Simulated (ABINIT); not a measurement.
A series of runs on SiC (F-43m).

It takes space group F-43m (No. 216, cubic). Conventional cell: a = 4.358 Å, b = 4.358 Å, c = 4.358 Å, α = 90.00°, β = 90.00°, γ = 90.00°. Nearest to Si lie 4 C at 1.89 Å. Nearest to C lie 4 Si at 1.89 Å. Farther neighbours are not listed.

```xyz
2
Lattice="0.0000 2.1790 2.1790 2.1790 0.0000 2.1790 2.1790 2.1790 0.0000" Properties=species:S:1:pos:R:3 pbc="T T T"
Si    0.0000    0.0000    0.0000
C     1.0895    1.0895    1.0895
```

The cell and positions come from the Crystallography Open Database and are kept as given unless a step says otherwise.

Binding of the lowest exciton below the direct gap on several meshes. The term is the screened Coulomb energy of one cell of the mesh. Program: ABINIT 10.8.3.

| run | mesh cell's Coulomb term (eV) | binding (eV) |
| --- | --- | --- |
| 12×12×12 | 0.1792 | 0.187 |
| 8×8×8 | 0.2688 | 0.275 |
| 6×6×6 | 0.3584 | 0.361 |

Question: Fit the values against the mesh cell's Coulomb term by a straight line and predict the withheld run, 10×10×10 (mesh cell's Coulomb term = 0.215). How good is the prediction?

Least squares: the means are x = 0.2688 and y = 0.274 eV; Σ(x − x̄)(y − ȳ) = 0.01561 and Σ(x − x̄)² = 0.01605, so the slope is 0.9723.

binding: 0.013 +0.9723 x eV, with an r.m.s. residual of 0.001 eV. It predicts 0.222 eV; the run gave 0.222 eV, a miss of +0.000 eV, 0 % of the range of the series. The prediction is good.

The binding follows the mesh's own term while the mesh is too coarse to resolve the exciton, and levels off only beyond that, so no converged binding can be read from this line.

Limits: not at the basis limit.

Wall times in the study that this comes from, which may hold more runs than are used here (ABINIT, PBE, SiC, 2 atoms, cutoff 37 Ha), all on 8 MPI ranks of Arm Neoverse V2, shared host:

| run | k-mesh | bands | empty bands | screening cutoff | wall time |
| --- | --- | --- | --- | --- | --- |
| SCF | 8×8×8 | – | – | – | 2.8 s |
| states at fixed density | 6×6×6 | 58 | – | – | 8.3 s |
| BSE | 6×6×6 | 5 | 1 | 3 Ha | 2.6 s |
| states at fixed density | 8×8×8 | 16 | – | – | 2.5 s |
| BSE | 8×8×8 | 5 | 1 | 3 Ha | 8.7 s |
| states at fixed density | 10×10×10 | 16 | – | – | 3 s |
| BSE | 10×10×10 | 5 | 1 | 3 Ha | 41 s |
| states at fixed density | 12×12×12 | 16 | – | – | 3.5 s |
| BSE | 12×12×12 | 5 | 1 | 3 Ha | 2.9 min |

Each time is that of one step. Some steps read the files of earlier runs, which need not all be listed here.

[Paths, hosts, dates, memory and timing lines, banners, echoed tables and standing remarks are left out of the program output.]

[Logs are printed without paths, hosts, clocks, repeated set-up lines and the standing remarks that a program may print on its own settings, such as how far it seeks lower states.]

[Runs of the session that timed out or met a known fault of the program may be left out.]

[Hosts, paths, dates, database ids (printed as entryN), source tags and the programs' standing remarks are cut or masked in the printed files.]

[G0W0 gaps are taken among the corrected bands and points alone; a level outside them can change the order at an edge.]

[Where the unnamed code stands beside ABINIT at settings called matched, ABINIT's density can come from a denser mesh and the files from another edition; pairs whose starting gaps differed by over 0.03 eV were left out, so agreement reads better than it is.]
